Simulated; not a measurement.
# The energy per atom of Sb (A7 rhombohedral)

A reference phase for chemical potentials: Sb (A7 rhombohedral).

Calculated with an electronic-structure code; plane-wave PAW DFT, LDA; relaxation of a reference phase for chemical potentials; PAW set soft_1.

## Step 1: Starting point

Symmetry: R-3m, No. 166, trigonal system. The conventional cell has a = 4.308 Å, b = 4.308 Å, c = 11.274 Å, α = 90.00°, β = 90.00°, γ = 120.00°. Sb has 3 Sb at 2.90 Å nearest.

## Step 2: Reference phase

Lattice and positions are set free, within the symmetry that the program keeps.

lda/input.yaml reads:

```yaml
crystal:
  lattice:
    - [2.1541001551, 1.2436703044, 3.7580141548]
    - [-2.1541001551, 1.2436703044, 3.7580141548]
    - [0.0, -2.4873406088, 3.7580141548]
  atoms:
    - { symbol: Sb, position: [0.767, 0.767, 0.767] }
    - { symbol: Sb, position: [0.233, 0.233, 0.233] }
basis:
  ecutwfc: 420
  xc_grid: 2
hamiltonian:
  xc: lda
  pseudopotentials: { kind: paw, paw: { folder: soft_1 }, xc_functional: pbe }
kpoints:
  mp_grid: { grid: [11, 11, 11] }
scf:
  occupations: { method: fermi_dirac, width: 0.05 }
  max_iter: 150
output:
  forces: true
  stress: true
relax:
  f_tol: 0.01
  max_steps: 60
  cell: {}
checkpoint:
  write: "../lda.run"
  compress: false
  write_wavefunctions: false
  write_every: 100000
```

The run is started by

```bash
dft run input.yaml --threads 2 --pin off --max-ram 7536MiB --backend cpu --events-out ev --progress --plain --runs-dir out
```

Numbers of over 12 decimals in the logs are rounded to 6 here.

The program printed:

```text
[... repeated set-up lines and file paths are left out, and long positions are rounded to six places ...]
Engine: dft, aarch64-unknown-linux-gnu
Pseudopotentials: kind: paw
Pseudopotential: Sb, paw, valence charge 15, recommended cutoff 420 eV (normal), soft_1/Sb.paw
Functional definition: SPW92
  exchange = slater_x
  correlation = pw_c
Crystal: 2 atoms, lattice volume = 60.406 Å³
Basis set: ecut = 420 eV, 1195 PW (Γ), exchange–correlation on 64×64×64 points (8 copies of the dense FFT grid, shifted against one another)
Bands: 19, of which v1, the nominal top of the filled ones, is band 15 counted from 1 (14 counted from 0)
Symmetry: 12 space group operations
Space group: R-3m (ITA 166), of the structure as read, at distance tolerance 3.9e-5 Å
k-points: 146 of 1331
Non-local potential: Sb, projectors of the file, l = 0: 2, l = 1: 2, l = 2: 2, l = 3: 1
PAW form: soft (Blöchl's): semilocal exchange-correlation on the pseudo side does not see the compensation charge
PAW frozen core: Sb, regenerated for the run's functional, and the local potential with it (the file was generated under x = pbe(κ = 0.804, μ = 0.219515), c = pbe(β = 0.066725))
PAW one-centre angular grid: Sb, 590 points (default); XC on 64 Gauss nodes
Initial density: superposition of atomic densities (chi_scale 0.1, normalization cell)
Initial wavefunctions: pseudopotential atomic-orbital guess
Functional: x = slater, c = lda
SCF iter   1: F=—  HF=-12671.789699 eV  |F-HF|=—  |Δ(HF+E_count)|=         —  Δρ=1.52e-2  dr2=1.14e-1  ethr=3.10e-3  ⟨swp⟩=6.3  Hψ=15334  notcnv=0
preconditioner: auto → none  [insulator: Δε(μ)=0.152 eV  Ē_g=8.711 eV  σ=0.050 eV  W_gap=0.63  n_scr=14 (ndim 8)  ℏωp=15.1 eV  f_vac=0.000  D(μ)=0.11/eV (n_scr^D=0)  ε∞_Penn≈4.0]
SCF iter   2: F=—  HF=-12671.763785 eV  |F-HF|=—  |Δ(HF+E_count)|=   2.59e-2  Δρ=6.90e-3  dr2=2.27e-2  ethr=3.81e-4  ⟨swp⟩=2.0  Hψ=4441  notcnv=0
SCF iter   3: F=—  HF=-12671.759849 eV  |F-HF|=—  |Δ(HF+E_count)|=   3.94e-3  Δρ=5.30e-4  dr2=1.75e-4  ethr=7.56e-5  ⟨swp⟩=2.7  Hψ=3902  notcnv=0
SCF iter   4: F=—  HF=-12671.759856 eV  |F-HF|=—  |Δ(HF+E_count)|=   7.13e-6  Δρ=2.74e-4  dr2=4.19e-5  ethr=5.82e-7  ⟨swp⟩=2.0  Hψ=4966  notcnv=0
SCF iter   5: F=—  HF=-12671.759845 eV  |F-HF|=—  |Δ(HF+E_count)|=   1.13e-5  Δρ=9.09e-5  dr2=3.91e-6  ethr=1.40e-7  ⟨swp⟩=2.9  Hψ=5096  notcnv=0
SCF iter   6: F=—  HF=-12671.759843 eV  |F-HF|=—  |Δ(HF+E_count)|=   1.32e-6  Δρ=2.22e-5  dr2=2.61e-7  ethr=1.30e-8  ⟨swp⟩=2.0  Hψ=4962  notcnv=0
SCF iter   7: F=-12671.759843 eV  HF=-12671.759843 eV  |F-HF|=2.32e-9  |Δ(HF+E_count)|=   5.31e-8  Δρ=3.03e-6  dr2=4.34e-9  ethr=3.33e-10  ⟨swp⟩=5.0  Hψ=10482  notcnv=0
SCF 1 converged in 7 iterations: F = -12671.759843 eV  dr2 = 4.34e-9
  greatest PAW one-centre occupation: 0.997 electrons in one spin orbital (limit 2), on the Sb atom at site 1 (counted from 0), in its partial waves of l = 2
relax step   1: F+E_penalty+E_count = -12671.75984329 eV  Δ(F+E_penalty+E_count) = +0.000e0 eV  max|allowed force component| = 1.042e-1 eV/Å  Δτ_max = 0.0000 Å  P = -1.016 GPa  Ω = 60.406 Å³  (7 SCF iters, dr2 threshold 1.00e-7 eV, accepted)
[... the SCF cycles and remarks between the steps are left out from here to the last step ...]
relax step   2: F+E_penalty+E_count = -12671.76888721 eV  Δ(F+E_penalty+E_count) = -9.044e-3 eV  max|allowed force component| = 4.070e-2 eV/Å  Δτ_max = 0.0278 Å  P = +0.430 GPa  Ω = 58.192 Å³  energy of the carried Pulay correction = +3.139e-4 eV  (6 SCF iters, dr2 threshold 2.00e-7 eV, accepted)
relax step   3: F+E_penalty+E_count = -12671.77095201 eV  Δ(F+E_penalty+E_count) = -2.065e-3 eV  max|allowed force component| = 3.544e-3 eV/Å  Δτ_max = 0.0045 Å  P = +0.012 GPa  Ω = 58.413 Å³  energy of the carried Pulay correction = +2.819e-4 eV  (4 SCF iters, dr2 threshold 2.00e-7 eV, accepted)
relax step   4: F+E_penalty+E_count = -12671.77132750 eV  Δ(F+E_penalty+E_count) = -3.755e-4 eV  max|allowed force component| = 1.455e-2 eV/Å  Δτ_max = 0.0007 Å  P = +0.041 GPa  Ω = 58.306 Å³  energy of the carried Pulay correction = +2.973e-4 eV  (4 SCF iters, dr2 threshold 1.30e-7 eV, accepted)
relax step   5: F+E_penalty+E_count = -12671.77136664 eV  Δ(F+E_penalty+E_count) = -3.914e-5 eV  max|allowed force component| = 1.415e-3 eV/Å  Δτ_max = 0.0014 Å  P = -0.004 GPa  Ω = 58.328 Å³  energy of the carried Pulay correction = +2.942e-4 eV  (4 SCF iters, dr2 threshold 2.71e-8 eV, accepted)
Basis set: ecut = 420 eV, 1153 PW (Γ), exchange–correlation on 60×60×60 points (8 copies of the dense FFT grid, shifted against one another)
Initial wavefunctions: pseudopotential atomic-orbital guess (no wavefunctions were taken with the density)
iter 1 solved again at ethr=4.79e-7 eV; its pass at ethr=3.10e-3 eV (dr2=1.44e-4 eV) is discarded
SCF iter   1: F=—  HF=-12671.771092 eV  |F-HF|=—  |Δ(HF+E_count)|=         —  Δρ=4.03e-5  dr2=2.88e-7  ethr=4.79e-7  ⟨swp⟩=3.2  Hψ=22158  notcnv=0
SCF iter   2: F=—  HF=-12671.771093 eV  |F-HF|=—  |Δ(HF+E_count)|=   1.46e-6  Δρ=1.97e-5  dr2=5.44e-8  ethr=9.59e-10  ⟨swp⟩=2.6  Hψ=5066  notcnv=0
SCF iter   3: F=—  HF=-12671.771093 eV  |F-HF|=—  |Δ(HF+E_count)|=   7.64e-9  Δρ=3.29e-6  dr2=4.08e-9  ethr=1.81e-10  ⟨swp⟩=2.0  Hψ=4415  notcnv=0
SCF iter   4: F=—  HF=-12671.771093 eV  |F-HF|=—  |Δ(HF+E_count)|=   1.09e-9  Δρ=1.04e-6  dr2=5.70e-10  ethr=1.36e-11  ⟨swp⟩=2.0  Hψ=4924  notcnv=0
SCF iter   5: F=—  HF=-12671.771093 eV  |F-HF|=—  |Δ(HF+E_count)|=  1.44e-10  Δρ=3.47e-7  dr2=8.55e-11  ethr=1.90e-12  ⟨swp⟩=3.0  Hψ=5060  notcnv=0
SCF iter   6: F=-12671.771093 eV  HF=-12671.771093 eV  |F-HF|=0.00e0  |Δ(HF+E_count)|=  2.73e-11  Δρ=8.99e-8  dr2=5.75e-12  ethr=1.00e-12  ⟨swp⟩=6.0  Hψ=12862  notcnv=0
SCF 6 converged in 6 iterations: F = -12671.771093 eV  dr2 = 5.75e-12
relax step   6: F+E_penalty+E_count = -12671.77109339 eV  Δ(F+E_penalty+E_count) = +2.732e-4 eV  max|allowed force component| = 1.296e-3 eV/Å  Δτ_max = 0.0000 Å  P = -0.006 GPa  Ω = 58.328 Å³  stress off target by 9.56e-3 GPa  SCF on the basis re-selected at this cell (its energy is not comparable with the rows above)  (6 SCF iters)
basis re-selected at this cell: Δ(F+E_penalty+E_count) = +2.732e-4 eV, ΔP = -0.002 GPa vs the last step (what re-selecting the basis moved, of the pressure what is left beyond the Pulay correction that the steps carried, after the strain that the cell walked [...]
SCF converged after 6 iterations
Free energy (F): -12671.771093 eV
Harris-Foulkes:  -12671.771093 eV  (|F-HF|=0.00e0)
Internal energy: -12671.768979 eV  (E = F + TS)
E sigma→0 (E₀):  -12671.770036 eV
Entropy (-TS):   -0.002114 eV (-1.057 meV/atom)
Fermi energy:    10.468273 eV
--- Per-component energies (eV) ---
  E_band       = -324.804900
  E_kinetic    = 328.810850
  E_local      = -3113.884036  (includes V_loc(G=0)·N_el)
  E_nonlocal   = 787.598630
  E_hartree    = 1287.286642
  E_xc         = -198.077217
  E_vxc        = -183.711654  (∫ρ·V_xc dr)
  E_paw        = -8789.632845  (= ΣΔE_a)
  E_vpaw       = -718.192236  (= ΣTr[D̂ρ^β])
  E_aug_tail   = 0.000249  (compensation charges beyond the density's cutoff)
  E_ewald      = -2974.988875
  E_core_change = 1.117622  (= ΣΔE_core)
  E_smearing   = -0.002114  (= −TS)
  E_closure    = 0.000000  (closes the sum)
  Σ components = -12671.771093   (vs F -12671.771093, Δ=0.00e0)
--- Forces (eV/Å), atoms counted from 1 ---
  atom   1  Sb    -0.00000000     0.00000000     0.00129635
  atom   2  Sb     0.00000000    -0.00000000    -0.00129635
  max |Σ_I F_I| component: 9.25e-18 eV/Å
--- Stress (GPa, compression-positive) ---
       -0.004201       0.000000      -0.000000
        0.000000      -0.004201       0.000000
       -0.000000       0.000000      -0.009559
  P = ⅓ Tr σ = -0.0060 GPa (-0.060 kbar)
--- Relaxed structure (5 steps of the walk, 5 accepted, 1 SCFs on fresh bases) ---
  F+E_penalty+E_count = -12671.77109339 eV   max|allowed force component| = 1.296e-3 eV/Å   (the final SCF, on the basis selected at the relaxed cell)
  cell:  # Å, volume = 58.3281 Å³
    - [2.146443, 1.239250, 3.654674]
    - [-2.146443, 1.239250, 3.654674]
    - [0, -2.478499, 3.654674]
  atoms:
    - { symbol: Sb, position: [0.763958, 0.763958, 0.763958] }
    - { symbol: Sb, position: [0.236042, 0.236042, 0.236042] }
```

Elapsed: 32 s, on 2 threads of Arm Neoverse V2, shared host; peak memory 0.42 GiB; 39 s of CPU time.

The steps of the relaxation:

| step | energy less that of the first step (eV) | largest force component (eV/Å) | pressure (GPa) | volume (Å³) |
| --- | --- | --- | --- | --- |
| 1 | 0.0000 | 0.1042 | -1.02 | 60.41 |
| 2 | -0.0090 | 0.0407 | 0.43 | 58.19 |
| 3 | -0.0111 | 0.0035 | 0.01 | 58.41 |
| 4 | -0.0115 | 0.0145 | 0.04 | 58.31 |
| 5 | -0.0115 | 0.0014 | 0.00 | 58.33 |
| 6* | -0.0112 | 0.0013 | -0.01 | 58.33 |

Relaxation steps marked * repeat the geometry before them on a plane-wave basis chosen anew for their cell, so energy and pressure can jump there.

The run keeps the 12 symmetry operations that it works with, so distortions that break them were not tested.

| conventional cell, symmetrised | before | after | change |
| --- | --- | --- | --- |
| a (Å) | 4.308 | 4.293 | -0.4 % |
| b (Å) | 4.308 | 4.293 | -0.4 % |
| c (Å) | 11.274 | 10.964 | -2.7 % |
| volume (Å³/atom) | 30.20 | 29.16 | -3.4 % |

The atoms that moved most (Å, as changes of fractional coordinates times the final cell):

| atom | dx | dy | dz | length |
| --- | --- | --- | --- | --- |
| Sb1 | 0.000 | 0.000 | -0.033 | 0.033 |
| Sb2 | 0.000 | 0.000 | 0.033 | 0.033 |

The relaxed structure:

```cif
data_structure
_symmetry_space_group_name_H-M 'P 1'
_symmetry_Int_Tables_number 1
_cell_length_a 4.4158
_cell_length_b 4.4158
_cell_length_c 4.4158
_cell_angle_alpha 58.166
_cell_angle_beta 58.166
_cell_angle_gamma 58.166
_cell_volume 58.33
loop_
_atom_site_label
_atom_site_type_symbol
_atom_site_fract_x
_atom_site_fract_y
_atom_site_fract_z
_atom_site_occupancy
Sb1 Sb 0.76396 0.76396 0.76396 1
Sb2 Sb 0.23604 0.23604 0.23604 1
```

Numbers from this step:

```
energy per atom on the program's zero : -6335.8850 eV
```

The relaxation ends with a largest force component of 0.0013 eV/Å and a pressure of -0.01 GPa.

## Step 3: Results

```
volume per atom, start and end   : 30.20 and 29.16 Å³
cell vectors at the end, lengths : 4.416, 4.416, 4.416 Å
```

**Reading.** The cell shrank by 3.4 % in volume. From the first step to the last the energy fell by 0.011 eV, across changes of basis, and the largest move was 0.033 Å (Sb1 and 1 other atom alike). The energy per atom is on the program's own zero and has a meaning only in differences between runs alike.

[Logs are printed without paths, hosts, clocks, repeated set-up lines and the standing remarks that a program may print on its own settings, such as how far it seeks lower states.]

[Elemental Th, Pa, Ac and Ra were run at their measured lattice, without relaxation.]

[Hosts, paths, dates, database ids (printed as entryN), source tags and the programs' standing remarks are cut or masked in the printed files.]
